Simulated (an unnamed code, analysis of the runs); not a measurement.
# Cost against accuracy: 1,4-phenylene with thiolate ends, between Au (111) faces with adatoms, part 3 of 5

Which setting matters most for the conductance?

The experiment to be reproduced. STM junctions of 1,4-benzenedithiol between gold under a temperature difference gave a thermopower of +8.7 μV/K at room temperature (Reddy et al., Science (2007), as cited in arXiv:1509.02817). A mean conductance of 0.011 G0 was reported over several thousand break junctions of 1,4-benzenedithiol on gold, and other work gave 0.011 to 0.015 G0 (as cited in arXiv:0907.4674).

unnamed code; DFT PBE, plane waves, PAW; relaxation of a junction, electrodes held but for their tips (the session's first sound run).

So far, conductance of the junction (G₀): step 3 (the open system, setting PBE, 4x4, 420 eV, cutoff 420 eV) 0.507; step 5 (LDA) 0.569; step 7 (RPBE) 0.478; step 9 (k-mesh 1×1×1, PBE) 0.535.

## 11. The open system, 59 atoms

This step: DFT PBE, plane waves, PAW; transmission of a junction between electrodes (unnamed code).

The mesh across the current is changed, for the self-consistent potential as well as for the transmission: few points alter the potential and the Fermi level, and sample the surface zone thinly.

File input.yaml:

```yaml
crystal:
  lattice:
    - [8.8246926292, 0.0, 0.0]
    - [4.4123463146, 7.6424079975, 0.0]
    - [0.0, 0.0, 22.4059468315]
  atoms:
    - { symbol: Au, position: [0.833333333, 0.833333333, 0.0] }
    - { symbol: Au, position: [0.833333333, 0.166666667, 0.0] }
    - { symbol: Au, position: [0.833333333, 0.5, 0.0] }
    - { symbol: Au, position: [0.166666667, 0.833333333, 0.0] }
    - { symbol: Au, position: [0.166666667, 0.166666667, 0.0] }
    - { symbol: Au, position: [0.166666667, 0.5, 0.0] }
    - { symbol: Au, position: [0.5, 0.833333333, 0.0] }
    - { symbol: Au, position: [0.5, 0.166666667, 0.0] }
    - { symbol: Au, position: [0.5, 0.5, 0.0] }
    - { symbol: Au, position: [0.944444444, 0.944444444, 0.107193735] }
    - { symbol: Au, position: [0.944444444, 0.277777778, 0.107193735] }
    - { symbol: Au, position: [0.944444444, 0.611111111, 0.107193735] }
    - { symbol: Au, position: [0.277777778, 0.944444444, 0.107193735] }
    - { symbol: Au, position: [0.277777778, 0.277777778, 0.107193735] }
    - { symbol: Au, position: [0.277777778, 0.611111111, 0.107193735] }
    - { symbol: Au, position: [0.611111111, 0.944444444, 0.107193735] }
    - { symbol: Au, position: [0.611111111, 0.277777778, 0.107193735] }
    - { symbol: Au, position: [0.611111111, 0.611111111, 0.107193735] }
    - { symbol: Au, position: [0.055555556, 0.055555556, 0.214387469] }
    - { symbol: Au, position: [0.055555556, 0.388888889, 0.214387469] }
    - { symbol: Au, position: [0.055555556, 0.722222222, 0.214387469] }
    - { symbol: Au, position: [0.388888889, 0.055555556, 0.214387469] }
    - { symbol: Au, position: [0.388888889, 0.388888889, 0.214387469] }
    - { symbol: Au, position: [0.388888889, 0.722222222, 0.214387469] }
    - { symbol: Au, position: [0.722222222, 0.055555556, 0.214387469] }
    - { symbol: Au, position: [0.722222222, 0.388888889, 0.214387469] }
    - { symbol: Au, position: [0.722222222, 0.722222222, 0.214387469] }
    - { symbol: Au, position: [0.4943825027, 0.4942930479, 0.3097251057] }
    - { symbol: S, position: [0.3962477582, 0.3795590335, 0.3826348093] }
    - { symbol: C, position: [0.4552432405, 0.4458255254, 0.4472896311] }
    - { symbol: C, position: [0.6263943433, 0.4178032948, 0.4553868281] }
    - { symbol: C, position: [0.670343487, 0.4715202859, 0.5071297092] }
    - { symbol: C, position: [0.5447567595, 0.5541744746, 0.5527103689] }
    - { symbol: C, position: [0.3736056567, 0.5821967052, 0.5446131719] }
    - { symbol: C, position: [0.329656513, 0.5284797141, 0.4928702908] }
    - { symbol: S, position: [0.6037522418, 0.6204409665, 0.6173651907] }
    - { symbol: H, position: [0.7234815426, 0.3517503336, 0.4203497287] }
    - { symbol: H, position: [0.802681506, 0.4484479475, 0.5137433181] }
    - { symbol: H, position: [0.2765184574, 0.6482496664, 0.5796502713] }
    - { symbol: H, position: [0.197318494, 0.5515520525, 0.4862566819] }
    - { symbol: Au, position: [0.5056174973, 0.5057069521, 0.6902748943] }
    - { symbol: Au, position: [0.277777778, 0.277777778, 0.785612531] }
    - { symbol: Au, position: [0.277777778, 0.611111111, 0.785612531] }
    - { symbol: Au, position: [0.277777778, 0.944444444, 0.785612531] }
    - { symbol: Au, position: [0.611111111, 0.277777778, 0.785612531] }
    - { symbol: Au, position: [0.611111111, 0.611111111, 0.785612531] }
    - { symbol: Au, position: [0.611111111, 0.944444444, 0.785612531] }
    - { symbol: Au, position: [0.944444444, 0.277777778, 0.785612531] }
    - { symbol: Au, position: [0.944444444, 0.611111111, 0.785612531] }
    - { symbol: Au, position: [0.944444444, 0.944444444, 0.785612531] }
    - { symbol: Au, position: [0.388888889, 0.388888889, 0.892806265] }
    - { symbol: Au, position: [0.388888889, 0.722222222, 0.892806265] }
    - { symbol: Au, position: [0.388888889, 0.055555556, 0.892806265] }
    - { symbol: Au, position: [0.722222222, 0.388888889, 0.892806265] }
    - { symbol: Au, position: [0.722222222, 0.722222222, 0.892806265] }
    - { symbol: Au, position: [0.722222222, 0.055555556, 0.892806265] }
    - { symbol: Au, position: [0.055555556, 0.388888889, 0.892806265] }
    - { symbol: Au, position: [0.055555556, 0.722222222, 0.892806265] }
    - { symbol: Au, position: [0.055555556, 0.055555556, 0.892806265] }
kpoints:
  mp_grid: { grid: [2, 2, 1] }
scf:
  occupations: { method: fermi_dirac, width: 0.1 }
hamiltonian:
  xc: pbe
output:
  transmission:
    leads: [[50, 8]]
    e_range: [-0.42, 0.42]
    de: 0.035
    kmesh: [2, 2]
  write_potential: true
  write_density: true
  volumetric_format: npy
```

Command:

```console
dft run input.yaml --threads 16 --pin off --max-ram 61440MiB --backend cuda --events-out ev --progress --plain --runs-dir out --max-vram 78GiB
```

Numbers of over 12 decimals in the logs are rounded to 6 here.

Log:

```text
[...]
Crystal: 59 atoms, lattice volume = 1511.100 Å³
Basis set: ecut = 420 eV, 29517 PW (Γ)
Bands: 560, of which v1, the nominal top of the filled ones, is band 467 counted from 1 (466 counted from 0)
Symmetry: 2 space group operations
[...]
k-points: 4
[...]
transmission: 136 of 136 steps passed
[...]
SCF converged after 10 iterations
[...]
--- Transmission ---
  basis      : 595 plane waves across, 34 finite elements along
  points     : 4, standing for a mesh of 2 x 2
  on the GPU : 4 of these points
[...]
filled         : 9.1 meV under the level at which it is neutral
    channels       : 8.250000e0 a spin
[...]
junction   : crystal 0 to crystal 0, 0.50 to 20.51 Å
    transmission   : 5.015514e-1 a spin
[...]
resistance     : 1.6713e-2 Ω µm² beyond half of each lead's own
```

It took 66 s on 1 × NVIDIA GB200 with 16 threads of Arm Neoverse V2, shared host; peak memory 6.6 GiB.

Table of transmission, one spin by energy, zero at the Fermi level:

```tsv
energy (eV)	transmission, one spin
-0.420	0.740
-0.385	0.825
-0.350	0.915
-0.315	0.989
-0.280	0.976
-0.245	0.885
-0.210	0.788
-0.175	0.714
-0.140	0.661
-0.105	0.632
-0.070	0.617
-0.035	0.583
0.000	0.502
0.035	0.405
0.070	0.325
0.105	0.264
0.140	0.221
0.175	0.163
0.210	0.161
0.245	0.126
0.280	0.125
0.315	0.112
0.350	0.100
0.385	0.0909
0.420	0.0828
```

The conductance is 0.490 G₀. The conductance lies -3.5 % from that of the first transmission run. The lead's Hamiltonian steps by 44.6 meV, which the program calls too much for a lead. The largest term of the program's error estimate is 171 %, from the k-mesh.

For the conductance of the junction, step 3 gave 0.507 G₀; this run, with k-mesh 2×2×1, gives 0.490 G₀ (-3 %).

## 12. Landauer integrals, 59 atoms

This step: Landauer integrals over the computed T(E), interpolated linearly between its energies (analysis of the runs above).

The thermopower is 30.1 μV/K. The Lorenz ratio is 0.92, where the Wiedemann-Franz law gives 1. These values rest on a semilocal level alignment and on the mesh across the current.

## 13. Transmission, 59 atoms (run 4)

This step: DFT PBE, plane waves, PAW; transmission of a junction between electrodes (unnamed code).

The mesh across the current is changed, for the self-consistent potential as well as for the transmission: few points alter the potential and the Fermi level, and sample the surface zone thinly.

Changes to input.yaml since step 11:

```diff
@@ -66,3 +66,3 @@
 kpoints:
-  mp_grid: { grid: [2, 2, 1] }
+  mp_grid: { grid: [6, 6, 1] }
 scf:
@@ -76,3 +76,3 @@
     de: 0.035
-    kmesh: [2, 2]
+    kmesh: [6, 6]
   write_potential: true
```

Log:

```text
[...]
concurrent solve slots: 10 of 16 are kept, ahead of what memory takes: no pass of the eigensolver takes more rounds on 10
[...]
Crystal: 59 atoms, lattice volume = 1511.100 Å³
Basis set: ecut = 420 eV, 29517 PW (Γ)
Bands: 560, of which v1, the nominal top of the filled ones, is band 467 counted from 1 (466 counted from 0)
Symmetry: 2 space group operations
[...]
k-points: 20 of 36
[...]
transmission: 680 of 680 steps passed
[...]
SCF converged after 8 iterations
[...]
--- Transmission ---
  basis      : 595 plane waves across, 34 finite elements along
  points     : 20, standing for a mesh of 6 x 6
  on the GPU : 20 of these points
[...]
filled         : 24.8 meV under the level at which it is neutral
    channels       : 7.250000e0 a spin
[...]
junction   : crystal 0 to crystal 0, 0.50 to 20.51 Å
    transmission   : 5.290971e-1 a spin
[...]
resistance     : 1.5226e-2 Ω µm² beyond half of each lead's own
```

Run time: 4.2 min. Hardware: 1 × NVIDIA GB200 with 16 threads; peak memory 14 GiB; 40 min of CPU time.

The transmission, one spin by energy, zero at the Fermi level:

```tsv
energy (eV)	transmission, one spin
-0.420	0.593
-0.385	0.683
-0.350	0.782
-0.315	0.876
-0.280	0.953
-0.245	0.993
-0.210	0.972
-0.175	0.888
-0.140	0.793
-0.105	0.687
-0.070	0.613
-0.035	0.556
0.000	0.529
0.035	0.505
0.070	0.456
0.105	0.406
0.140	0.379
0.175	0.312
0.210	0.234
0.245	0.186
0.280	0.155
0.315	0.135
0.350	0.120
0.385	0.109
0.420	0.0989
```

The conductance is 0.530 G₀. The conductance lies +4.4 % from that of the first transmission run. The lead's Hamiltonian steps by 47.9 meV, which the program calls too much for a lead. The largest term of the program's error estimate is 51 %, from the steps of its leads' Hamiltonians or their offsets.

Between step 3 and this run (k-mesh 6×6×1) the value for the conductance of the junction moves from 0.507 G₀ to 0.530 G₀ (+4 %).

## 14. Conductance and thermopower from T(E), 59 atoms (run 5)

This step: Landauer integrals over the computed T(E), interpolated linearly between its energies (analysis of the runs above).

The thermopower is 16.1 μV/K. The Lorenz ratio is 1.01, where the Wiedemann-Franz law gives 1. These values rest on a semilocal level alignment and on the mesh across the current.

## 15. The open system, 59 atoms, cutoff 280 eV

This step: DFT PBE, plane waves, PAW; transmission of a junction between electrodes (unnamed code).

From the base run, the cutoff is changed: it sets the number of plane waves, and with it time and memory. Against the base run, the cutoff is 280 eV against 420.

Changes to input.yaml since step 13:

```diff
@@ -66,3 +66,3 @@
 kpoints:
-  mp_grid: { grid: [6, 6, 1] }
+  mp_grid: { grid: [4, 4, 1] }
 scf:
@@ -76,3 +76,3 @@
     de: 0.035
-    kmesh: [6, 6]
+    kmesh: [4, 4]
   write_potential: true
@@ -80 +80,3 @@
   volumetric_format: npy
+basis:
+  ecutwfc: "280 eV"
```

Log:

```text
Warning: basis.ecutwfc = 280 eV is below the records' recommended 420 eV, and the density's cutoff is lower with it unless basis.ecutrho_ratio is high enough to keep the records' density cutoff: compare with a run at a higher cutoff
[...]
Crystal: 59 atoms, lattice volume = 1511.100 Å³
Basis set: ecut = 280 eV, 15985 PW (Γ)
Bands: 560, of which v1, the nominal top of the filled ones, is band 467 counted from 1 (466 counted from 0)
Symmetry: 2 space group operations
[...]
transmission: 148 of 370 steps passed
[...]
SCF converged after 9 iterations
[...]
--- Transmission ---
  basis      : 385 plane waves across, 37 finite elements along
  points     : 10, standing for a mesh of 4 x 4
  on the GPU : 10 of these points
[...]
filled         : 22.3 meV under the level at which it is neutral
    channels       : 7.687500e0 a spin
[...]
junction   : crystal 0 to crystal 0, 0.50 to 20.51 Å
    transmission   : 4.561990e-1 a spin
[...]
resistance     : 1.7827e-2 Ω µm² beyond half of each lead's own
```

Wall time 72 s (1 × NVIDIA GB200 with 16 threads); peak memory 4.6 GiB; 11 min of CPU time.

The conductance is 0.459 G₀. The conductance lies -9.5 % from that of the first transmission run. The lead's Hamiltonian steps by 39.2 meV, which the program calls too much for a lead. The largest term of the program's error estimate is 93 %, from the steps of its leads' Hamiltonians or their offsets.

Between step 3 and this run (cutoff 280 eV) the value for the conductance of the junction moves from 0.507 G₀ to 0.459 G₀ (-10 %).

## 16. Conductance and thermopower from T(E), 59 atoms (run 6)

This step: Landauer integrals over the computed T(E), interpolated linearly between its energies (analysis of the runs above).

The thermopower is 28.7 μV/K. The Lorenz ratio is 1.00, where the Wiedemann-Franz law gives 1. These values rest on a semilocal level alignment and on the mesh across the current.

## 17. Transmission between the leads, 59 atoms, cutoff 340 eV

This step: DFT PBE, plane waves, PAW; transmission of a junction between electrodes (unnamed code).

From the base run, the cutoff is changed: it sets the number of plane waves, and with it time and memory. Against the base run, the cutoff is 340 eV against 420.

Changes to input.yaml since step 15:

```diff
@@ -81,2 +81,2 @@
 basis:
-  ecutwfc: "280 eV"
+  ecutwfc: "340 eV"
```

Log:

```text
[...]
Crystal: 59 atoms, lattice volume = 1511.100 Å³
Basis set: ecut = 340 eV, 21481 PW (Γ)
Bands: 560, of which v1, the nominal top of the filled ones, is band 467 counted from 1 (466 counted from 0)
Symmetry: 2 space group operations
[...]
k-points: 10 of 16
[...]
transmission: 140 of 350 steps passed
[...]
SCF converged after 9 iterations
[...]
--- Transmission ---
  basis      : 475 plane waves across, 35 finite elements along
  points     : 10, standing for a mesh of 4 x 4
  on the GPU : 10 of these points
[...]
filled         : 48.4 meV under the level at which it is neutral
    channels       : 7.687500e0 a spin
[...]
junction   : crystal 0 to crystal 0, 0.50 to 20.51 Å
    transmission   : 4.956571e-1 a spin
[...]
resistance     : 1.6304e-2 Ω µm² beyond half of each lead's own
```

Elapsed: 96 s, on 1 × NVIDIA GB200 with 16 threads; peak memory 5.2 GiB; 13 min of CPU time.

Table of transmission, one spin by energy, zero at the Fermi level:

```tsv
energy (eV)	transmission, one spin
-0.420	0.578
-0.385	0.678
-0.350	0.774
-0.315	0.869
-0.280	0.944
-0.245	0.990
-0.210	0.982
-0.175	0.922
-0.140	0.828
-0.105	0.728
-0.070	0.639
-0.035	0.561
0.000	0.496
0.035	0.433
0.070	0.369
0.105	0.315
0.140	0.265
0.175	0.230
0.210	0.200
0.245	0.171
0.280	0.175
0.315	0.220
0.350	0.292
0.385	0.375
0.420	0.277
```

The conductance is 0.499 G₀. The conductance lies -1.7 % from that of the first transmission run. The lead's Hamiltonian steps by 39.2 meV, which the program calls too much for a lead. The largest term of the program's error estimate is 34 %, from the steps of its leads' Hamiltonians or their offsets.

## 18. Landauer integrals, 59 atoms (run 2)

This step: Landauer integrals over the computed T(E), interpolated linearly between its energies (analysis of the runs above).

The thermopower is 28.2 μV/K. The Lorenz ratio is 1.00, where the Wiedemann-Franz law gives 1. These values rest on a semilocal level alignment and on the mesh across the current.

(Part 3 of 5 ends here.)

[Logs are printed without paths, hosts, clocks, repeated set-up lines and the standing remarks that a program may print on its own settings, such as how far it seeks lower states.]

[Hosts, paths, dates, database ids (printed as entryN), source tags and the programs' standing remarks are cut or masked in the printed files.]
